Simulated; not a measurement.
**Angle-resolved view of the (100) face of fcc Ir (6-atom slab)**

How far below the vacuum do the levels of the (100) face of fcc Ir (6-atom slab) lie, and where along the normal do they sit?

Program: an electronic-structure code. Level of theory: DFT, PBE, plane-wave PAW, default files, scalar-relativistic, in the first sound run; inputs show where later runs differ. Results are calculated unless marked as measured.

The database entry behind the starting cell differs from later determinations by our own check (0.1 to 0.3 % short, probably kX units), so it need not match the best structure at ambient conditions.

### 1. Set-up

The structure is cubic, space group Fm-3m (No. 225). Conventional cell: a = 3.831 Å, b = 3.831 Å, c = 3.831 Å, α = 90.00°, β = 90.00°, γ = 90.00°. Nearest to Ir lie 12 Ir at 2.71 Å.

As a file:

```cif
data_structure
_symmetry_space_group_name_H-M 'P 1'
_symmetry_Int_Tables_number 1
_cell_length_a 2.7091
_cell_length_b 2.7091
_cell_length_c 2.7091
_cell_angle_alpha 60.000
_cell_angle_beta 60.000
_cell_angle_gamma 60.000
_cell_volume 14.06
loop_
_atom_site_label
_atom_site_type_symbol
_atom_site_fract_x
_atom_site_fract_y
_atom_site_fract_z
_atom_site_occupancy
Ir1 Ir 0.00000 0.00000 0.00000 1
```

### 2. The crystal that the slab is cut from

The crystal itself, as given and without relaxation, is the reference for what the surface changes.

Contents of input.yaml:

```yaml
crystal:
  lattice:
    - [0.0, 1.9156, 1.9156]
    - [1.9156, 0.0, 1.9156]
    - [1.9156, 1.9156, 0.0]
  atoms:
    - { symbol: Ir, position: [0.0, 0.0, 0.0] }
kpoints:
  mp_grid: { grid: [18, 18, 18] }
scf:
  occupations: { method: fermi_dirac, width: 0.05 }
  n_extra_bands: 12
hamiltonian:
  xc: pbe
  pseudopotentials: { kind: paw }
output:
  forces: true
  stress: true
  efg: { contact_densities: true }
  dos:
    projected: true
    de: 0.05
    e_range: [-30, 12]
    nscf_kmesh: { grid: [24, 24, 24] }
```

On the command line:

```sh
$ dft run input.yaml --threads 2 --pin off --max-ram 6144MiB --backend cpu --events-out ev --progress --plain --runs-dir out
```

Numbers of over 12 decimals in the logs are rounded to 6 here.

Log:

```text
scf.n_extra_bands = 12 over 9 filled bands (N_el = 17.0): the run solves 21 bands
Ir: output.efg is read without spin–orbit coupling, which moves field gradients at and beside such atoms by some per cent and up to a factor of two; PAW files take it under magnetization.noncollinear and magnetization.spin_orbit
Engine: dft, aarch64-unknown-linux-gnu
Pseudopotentials: kind: paw
Pseudopotential: Ir, paw, valence charge 17, recommended cutoff 420 eV (normal), Ir.paw
Functional definition: PBE
  parameter kappa = 0.804
  parameter beta = 0.066725
  exchange = pbe_x(kappa = kappa, mu = beta*pi^2/3)
  correlation = pbe_c(beta = beta)
Crystal: 1 atoms, lattice volume = 14.059 Å³
Basis set: ecut = 420 eV, 283 PW (Γ), exchange–correlation on 40×40×40 points (8 copies of the dense FFT grid, shifted against one another)
Bands: 21, of which v1, the nominal top of the filled ones, is band 9 counted from 1 (8 counted from 0)
Symmetry: 48 space group operations
Space group: Fm-3m (ITA 225), of the structure as read, at distance tolerance 2.4e-5 Å
k-points: 195 of 5832
Non-local potential: Ir, projectors of the file, l = 0: 3, l = 1: 2, l = 2: 2, l = 3: 1
PAW form: soft (Blöchl's): semilocal exchange-correlation on the pseudo side does not see the compensation charge
PAW one-centre angular grid: Ir, 590 points (default); XC on 64 Gauss nodes
Initial density: superposition of atomic densities (neutral atoms: chi_scale 0, normalization atom), corrected by the library's trained network
Initial wavefunctions: pseudopotential atomic-orbital guess
Functional: x = pbe(κ = 0.804, μ = 0.219515), c = pbe(β = 0.066725)
SCF iter   1: F=—  HF=-11935.299149 eV  |F-HF|=—  |Δ(HF+E_count)|=         —  Δρ=4.20e-3  dr2=5.49e-4  ethr=1.77e-3  ⟨swp⟩=5.4  Hψ=19146  notcnv=0  defer=478
preconditioner: auto → none  [metal: Δε(μ)=0.013 eV  Ē_g=28.222 eV  σ=0.050 eV  W_gap=0.07  n_scr=0 (ndim 8)  ℏωp=29.7 eV  f_vac=0.000  D(μ)=0.98/eV (n_scr^D=14)]
SCF iter   2: F=—  HF=-11935.299460 eV  |F-HF|=—  |Δ(HF+E_count)|=   3.10e-4  Δρ=2.32e-3  dr2=2.40e-4  ethr=3.23e-6  ⟨swp⟩=2.1  Hψ=6355  notcnv=0  defer=814
SCF iter   3: F=—  HF=-11935.299568 eV  |F-HF|=—  |Δ(HF+E_count)|=   1.08e-4  Δρ=1.31e-3  dr2=3.66e-5  ethr=1.41e-6  ⟨swp⟩=2.3  Hψ=3872  notcnv=0  defer=814
SCF iter   4: F=—  HF=-11935.299682 eV  |F-HF|=—  |Δ(HF+E_count)|=   1.14e-4  Δρ=2.67e-4  dr2=9.71e-6  ethr=2.15e-7  ⟨swp⟩=2.0  Hψ=3790  notcnv=0  defer=814
SCF iter   5: F=—  HF=-11935.299679 eV  |F-HF|=—  |Δ(HF+E_count)|=   2.95e-6  Δρ=9.60e-5  dr2=1.26e-6  ethr=5.71e-8  ⟨swp⟩=1.9  Hψ=3582  notcnv=0  defer=814
SCF iter   6: F=-11935.299679 eV  HF=-11935.299679 eV  |F-HF|=1.00e-8  |Δ(HF+E_count)|=   4.43e-7  Δρ=1.03e-5  dr2=1.40e-8  ethr=5.88e-10  ⟨swp⟩=7.9  Hψ=18648  notcnv=0
SCF 1 converged in 6 iterations: F = -11935.299679 eV  dr2 = 1.40e-8
  greatest PAW one-centre occupation: 1.000 electrons in one spin orbital (limit 2), on the Ir atom at site 0 (counted from 0), in its partial waves of l = 0
NSCF: frozen V_eff on 413 k-points
SCF converged after 6 iterations
Free energy (F): -11935.299679 eV
Harris-Foulkes:  -11935.299679 eV  (|F-HF|=1.00e-8)
Internal energy: -11935.291646 eV  (E = F + TS)
E sigma→0 (E₀):  -11935.295662 eV
Entropy (-TS):   -0.008032 eV (-8.032 meV/atom)
Fermi energy:    26.064810 eV
--- Per-component energies (eV) ---
  E_band       = -79.410540
  E_kinetic    = 623.849705
  E_local      = -1056.423864  (includes V_loc(G=0)·N_el)
  E_nonlocal   = 72.620409
  E_hartree    = 406.565030
  E_xc         = -268.374561
  E_vxc        = -300.651575  (∫ρ·V_xc dr)
  E_paw        = -9223.461044  (= ΣΔE_a)
  E_vpaw       = -231.930871  (= ΣTr[D̂ρ^β])
  E_aug_tail   = 0.000053  (compensation charges beyond the density's cutoff)
  E_ewald      = -2490.067375
  E_smearing   = -0.008032  (= −TS)
  E_closure    = -0.000000  (closes the sum)
  Σ components = -11935.299679   (vs F -11935.299679, Δ=0.00e0)
--- Forces (eV/Å), atoms counted from 1 ---
  atom   1  Ir     0.00000000    -0.00000000     0.00000000
  max |Σ_I F_I| component: 1.64e-32 eV/Å
--- Stress (GPa, compression-positive) ---
       11.578284      -0.000000       0.000000
       -0.000000      11.578284      -0.000000
       -0.000000      -0.000000      11.578284
  P = ⅓ Tr σ = 11.5783 GPa (115.783 kbar)
--- PAW observables at the nuclei: V_zz in 10²¹ V/m², potentials from the cell's mean, atoms counted from 1 ---
  atom   1  Ir V_zz =    +0.000000   η = 0.0000   by run symmetry: forbidden
            electrostatic potential = -15798.550142 V   contact ρ = 11166124.656042 e/Å³
--- Band table (eV; the first three rows and the last of 195) ---
  k-point 0: bands = [... 5 lower, 22.1044, 22.1044, 22.1044, 24.8258, 24.8258, 39.6140, 45.1618, 45.1618, ... 8 higher]
  k-point 1: bands = [... 5 lower, 22.0287, 22.1648, 22.1648, 24.7855, 24.7855, 39.8566, 44.5094, 45.3942, ... 8 higher]
  k-point 2: bands = [... 5 lower, 21.8346, 22.3230, 22.3230, 24.6972, 24.6972, 40.5239, 43.1796, 46.0724, ... 8 higher]
  k-point 194: bands = [... 5 lower, 20.5969, 21.6647, 24.3059, 27.5486, 34.2675, 34.4222, 35.7083, 39.3808, ... 8 higher]
```

Run time: 5.9 s. Hardware: 2 threads of Arm Neoverse V1, shared host; peak memory 0.42 GiB; 9.4 s of CPU time.

Numbers from this step:

| Item | Value |
| --- | --- |
| free energy | -11935.2997 eV |
| energy at zero smearing | -11935.2957 eV |
| smearing term TS | 0.008032 eV |
| Fermi energy | 26.06 eV |
| symmetry operations | 48 |
| pressure | 11.58 GPa |
| zero of energy | Fermi level |
| share of occupied states in no projected shell | 0.022 of the occupied states in the window |
| DOS at the Fermi level | 0.9085 states/eV/cell |

Maxima picked by a test of local sharpness, so broad peaks and shoulders can be missing; peaks within 0.45 eV of a curve's cut are left out. Valence peaks, by row:

```csv
photon energy (eV),binding energy (eV),height (% of the maximum within 13 eV),main shell,its share (%)
21.2,6.85,64.99,Ir 5d,99.63
21.2,5.45,67.43,Ir 5d,99.76
21.2,3.5,100,Ir 5d,99.69
21.2,1.75,73.06,Ir 5d,99.68
150,6.9,67.34,Ir 5d,94.29
150,5.45,67.1,Ir 5d,98.58
150,3.5,100,Ir 5d,98.04
150,1.75,72.78,Ir 5d,98.41
250,6.9,68.35,Ir 5d,92.24
250,5.45,66.96,Ir 5d,98.08
250,3.5,100,Ir 5d,97.34
250,1.75,72.66,Ir 5d,97.86
1487,6.85,65.93,Ir 5d,97.67
1487,5.45,67.31,Ir 5d,99.39
1487,3.5,100,Ir 5d,99.15
1487,1.75,72.94,Ir 5d,99.31
8048,6.9,68.46,Ir 5d,91.96
8048,5.45,66.94,Ir 5d,97.98
8048,3.5,100,Ir 5d,97.2
8048,1.75,72.65,Ir 5d,97.74
```

Recipe: projected DOS times atomic cross section and asymmetry factor (unpolarised light, 54.7° from the beam), occupied states only, Fermi edge at 77 K, a Lorentzian width of 0.2 eV growing by 0 eV per eV of binding energy, and a resolution of 0.15 eV. Curves are cut 10 eV under the photon energy, above any shell that the free atom's threshold puts out of reach, or at the lower edge of the window: 11.2 eV at 21.2 eV, 12.7 eV at 150 eV, 12.7 eV at 250 eV, 12.7 eV at 1486.7 eV and 12.7 eV at 8047.8 eV. Matrix elements of the solid and inelastic losses aren't modelled, nor non-dipole terms, which matter above 3 keV.

How the area divides among the shells (%):

```csv
shell,21.2 eV,150 eV,250 eV,1486.7 eV,8047.8 eV
Ir 6s,0.2,3.8,5.2,1.6,5.4
Ir 5d,99.6,95.9,94.4,98.2,94.2
```

Cross sections used, in Mb an electron:

```csv
shell,21.2 eV,150 eV,250 eV,1486.7 eV,8047.8 eV
Ir 6s,0.068,0.0068,0.0037,2.9e-4,1.5e-5
Ir 5d,4.0,0.021,0.0082,0.0021,3.2e-5
```

At this lattice the functional leaves a pressure of 11.6 GPa, which widens the bands against the functional's own equilibrium. At the Fermi level the DOS is 0.91 states/eV a cell, and on the broadened curves Ir 5d holds 95 % of the total there.

### 3. Relaxation

System of this step: Ir. The cell holds 6 atoms: 6 Ir. Its edges and angles: a = 2.709 Å, b = 3.831 Å, c = 23.578 Å, α = 90.0°, β = 90.0°, γ = 135.0°. It derives from Ir. How the cell was made: stoichiometric; both faces alike. Regions: L1, 1 atom (1 Ir); L2, 1 atom (1 Ir); L3, 1 atom (1 Ir); mid, 1 atom (1 Ir); rest, 2 atoms (2 Ir). Vacuum lies along c.

Levels and vacuum steps follow bond lengths, so the atoms are relaxed first. 2 atoms are held to stand for the bulk.

Contents of input.yaml:

```yaml
crystal:
  lattice:
    - [2.7090675001, 0.0, 0.0]
    - [-2.7090675001, 2.7090675001, 0.0]
    - [0.0, 0.0, 23.578]
  atoms:
    - { symbol: Ir, position: [1.0, 1.0, 0.703113072] }
    - { symbol: Ir, position: [1.0, 0.5, 0.621867843] }
    - { symbol: Ir, position: [1.0, 1.0, 0.540622614] }
    - { symbol: Ir, position: [1.0, 0.5, 0.459377386] }
    - { symbol: Ir, position: [1.0, 1.0, 0.378132157] }
    - { symbol: Ir, position: [1.0, 0.5, 0.296886928] }
kpoints:
  mp_grid: { grid: [16, 16, 1] }
scf:
  occupations: { method: fermi_dirac, width: 0.05 }
  n_extra_bands: 8
hamiltonian:
  xc: pbe
  pseudopotentials: { kind: paw }
output:
  forces: true
  write_potential: true
  volumetric_format: []
relax:
  f_tol: 0.03
  max_steps: 45
  constraints: [{ sites: [2, 3] }]
```

Log:

```text
[...]
Crystal: 6 atoms, lattice volume = 173.040 Å³
Basis set: ecut = 420 eV, 3459 PW (Γ), exchange–correlation on 40×54×320 points (8 copies of the dense FFT grid, shifted against one another)
Bands: 59, of which v1, the nominal top of the filled ones, is band 51 counted from 1 (50 counted from 0)
Symmetry: 16 space group operations
[...]
k-points: 45 of 256
[...]
SCF iter   1: F=—  HF=-71609.261643 eV  |F-HF|=—  |Δ(HF+E_count)|=         —  Δρ=1.37e-2  dr2=5.23e0  ethr=1.77e-3  ⟨swp⟩=7.4  Hψ=10848  notcnv=0  defer=3
[...]
SCF iter   6: F=-71609.166377 eV  HF=-71609.166388 eV  |F-HF|=1.16e-5  |Δ(HF+E_count)|=   1.97e-5  Δρ=6.89e-5  dr2=1.91e-5  ethr=2.21e-8  ⟨swp⟩=12.3  Hψ=27518  notcnv=0
SCF 1 converged in 6 iterations: F = -71609.166377 eV  dr2 = 1.91e-5
[...]
relax step   1: F+E_penalty+E_count = -71609.16637685 eV  Δ(F+E_penalty+E_count) = +0.000e0 eV  max|allowed force component| = 9.887e-1 eV/Å  Δτ_max = 0.0000 Å  (6 SCF iters, dr2 threshold 2.25e-5 eV, accepted)
[...]
iter 1 solved again at ethr=1.43e-4 eV; its pass at ethr=3.10e-3 eV (dr2=1.46e-1 eV) is discarded
[...]
SCF iter   5: F=-71609.183180 eV  HF=-71609.183186 eV  |F-HF|=6.49e-6  |Δ(HF+E_count)|=   1.91e-5  Δρ=6.17e-5  dr2=1.55e-5  ethr=5.99e-8  ⟨swp⟩=14.0  Hψ=27576  notcnv=0
SCF 2 converged in 5 iterations: F = -71609.183180 eV  dr2 = 1.55e-5
  Residual-converged pass: ⟨swp⟩=1.0  Hψ=2836  notcnv=0  max |occ|·‖R‖ = 7.0e-9 eV (tolerance 1.0e-8 eV)  dr2=1.55e-5  dr2_onsite=9.48e-8  max |Δocc| = 5.7e-10
[...]
relax step   2: F+E_penalty+E_count = -71609.18317965 eV  Δ(F+E_penalty+E_count) = -1.680e-2 eV  max|allowed force component| = 8.650e-1 eV/Å  Δτ_max = 0.0965 Å  (5 SCF iters, dr2 threshold 6.11e-5 eV, accepted)
SCF iter   1: F=—  HF=-71609.229271 eV  |F-HF|=—  |Δ(HF+E_count)|=         —  Δρ=3.36e-3  dr2=3.71e-2  ethr=2.86e-4  ⟨swp⟩=4.6  Hψ=5595  notcnv=0  defer=17
[...]
SCF iter   5: F=-71609.225752 eV  HF=-71609.225754 eV  |F-HF|=1.56e-6  |Δ(HF+E_count)|=   6.58e-6  Δρ=3.17e-5  dr2=4.08e-6  ethr=1.78e-8  ⟨swp⟩=13.4  Hψ=25059  notcnv=0
SCF 3 converged in 5 iterations: F = -71609.225752 eV  dr2 = 4.08e-6
[...]
relax step   3: F+E_penalty+E_count = -71609.22575233 eV  Δ(F+E_penalty+E_count) = -4.257e-2 eV  max|allowed force component| = 2.231e-2 eV/Å  Δτ_max = 0.0422 Å  (5 SCF iters, dr2 threshold 4.68e-5 eV, accepted)
[...]
SCF iter   4: F=-71609.225755 eV  HF=-71609.225755 eV  |F-HF|=2.54e-8  |Δ(HF+E_count)|=   4.54e-8  Δρ=4.53e-6  dr2=5.40e-8  ethr=9.80e-11  ⟨swp⟩=9.4  Hψ=21524  notcnv=0
SCF 4 converged in 4 iterations: F = -71609.225755 eV  dr2 = 5.40e-8
relax step   4: F+E_penalty+E_count = -71609.22575542 eV  Δ(F+E_penalty+E_count) = -3.090e-6 eV  max|allowed force component| = 2.261e-2 eV/Å  Δτ_max = 0.0000 Å  (4 SCF iters, accepted)
NSCF: frozen V_eff on 45 k-points
the band table was solved once a step of the walk had ended and its energy, with any forces and stress, was formed, with the checks that follow a solve (11686 applications of the Hamiltonian). They found nothing against the state; the energy, forces and stress were not computed again (output.eigenvalues in the input reference)
WARN: The output density's exchange-correlation potential varies sharply where the density is thin. Do not read a vacuum level from v_tot or v_xc, or from such a field of the output density. On a cell that repeats whose density bears no net charge and no dipole along the vacuum's axis use v_es (v_loc + v_h of the components); under efield.dipole_correction with no amplitude use v_es + v_field, which holds any externa [...]
SCF converged after 4 iterations
Free energy (F): -71609.225755 eV
[...]
Internal energy: -71609.172320 eV  (E = F + TS)
E sigma→0 (E₀):  -71609.199038 eV
Entropy (-TS):   -0.053435 eV (-8.906 meV/atom)
Fermi energy:    9.778199 eV
[...]
--- Forces (eV/Å), atoms counted from 1 ---
  atom   1  Ir    -0.00000000     0.00000000     0.02260746
  atom   2  Ir    -0.00000000    -0.00000000    -0.01057101
  atom   3  Ir     0.00000000     0.00000000     0.47051264
  atom   4  Ir     0.00000000     0.00000000    -0.47051264
  atom   5  Ir    -0.00000000     0.00000000     0.01057101
  atom   6  Ir     0.00000000     0.00000000    -0.02260746
  max |Σ_I F_I| component: 1.73e-17 eV/Å
--- Band table (eV; the first three rows and the last of 45) ---
  k-point 0: bands = [... 47 lower, 8.8119, 9.0843, 9.1668, 9.1668, 9.5372, 10.2285, 10.3792, 10.3792, ... 4 higher]
  k-point 1: bands = [... 47 lower, 8.7161, 8.9183, 9.0554, 9.5838, 9.6513, 9.7347, 9.9193, 10.3143, ... 4 higher]
  k-point 2: bands = [... 47 lower, 8.5512, 8.6881, 8.8903, 9.1502, 9.2091, 9.6107, 9.8450, 10.4166, ... 4 higher]
  k-point 44: bands = [... 47 lower, 10.4651, 11.2955, 11.2955, 11.3794, 11.3794, 12.0120, 12.0120, 12.7483, ... 4 higher]
--- Relaxed structure (4 steps of the walk, 4 accepted, 0 SCFs on fresh bases) ---
  F+E_penalty+E_count = -71609.22575542 eV   max|allowed force component| = 2.261e-2 eV/Å
  atoms:
    - { symbol: Ir, position: [1.000000, 1.000000, 0.702669] }
    - { symbol: Ir, position: [1.000000, 0.500000, 0.624173] }
    - { symbol: Ir, position: [1.000000, 1.000000, 0.540622614] }
    - { symbol: Ir, position: [1.000000, 0.500000, 0.459377] }
    - { symbol: Ir, position: [1.000000, 1.000000, 0.375827] }
    - { symbol: Ir, position: [1.000000, 0.500000, 0.297331] }
```

It took 42 s on 2 threads; peak memory 0.71 GiB.

Relaxation path:

```csv
step,energy less that of the first step (eV),largest force component (eV/Å)
1,0.0000,0.9887
2,-0.0168,0.8650
3,-0.0594,0.0223
4,-0.0594,0.0226
```

The run keeps the 16 symmetry operations that it works with, so distortions that break them were not tested.

The atoms that moved most (Å):

```csv
atom,dx,dy,dz,length
Ir2,0.000,0.000,0.054,0.054
Ir5,0.000,0.000,-0.054,0.054
Ir1,0.000,0.000,-0.010,0.010
Ir6,0.000,0.000,0.010,0.010
```

Numbers from this step:

| Property | Result |
| --- | --- |
| free energy | -71609.2258 eV |
| energy at zero smearing | -71609.1990 eV |
| smearing term TS | 0.05344 eV |
| Fermi energy | 9.778 eV |
| symmetry operations | 16 |
| work function, upper face | 5.581 eV |
| work function, lower face | 5.581 eV |

The relaxation ends 9.9 meV an atom lower, with a largest force component of 0.023 eV/Å on the free atoms.

(Part 1 of 3 ends here.)

[Logs are printed without paths, hosts, clocks, repeated set-up lines and the standing remarks that a program may print on its own settings, such as how far it seeks lower states.]

[Hosts, paths, dates, database ids (printed as entryN), source tags and the programs' standing remarks are cut or masked in the printed files.]

[Maps of the electrostatic potential energy from the program leave out the sawtooth potential of an applied field or a dipole correction, so their vacuum need not be flat; work functions include it.]
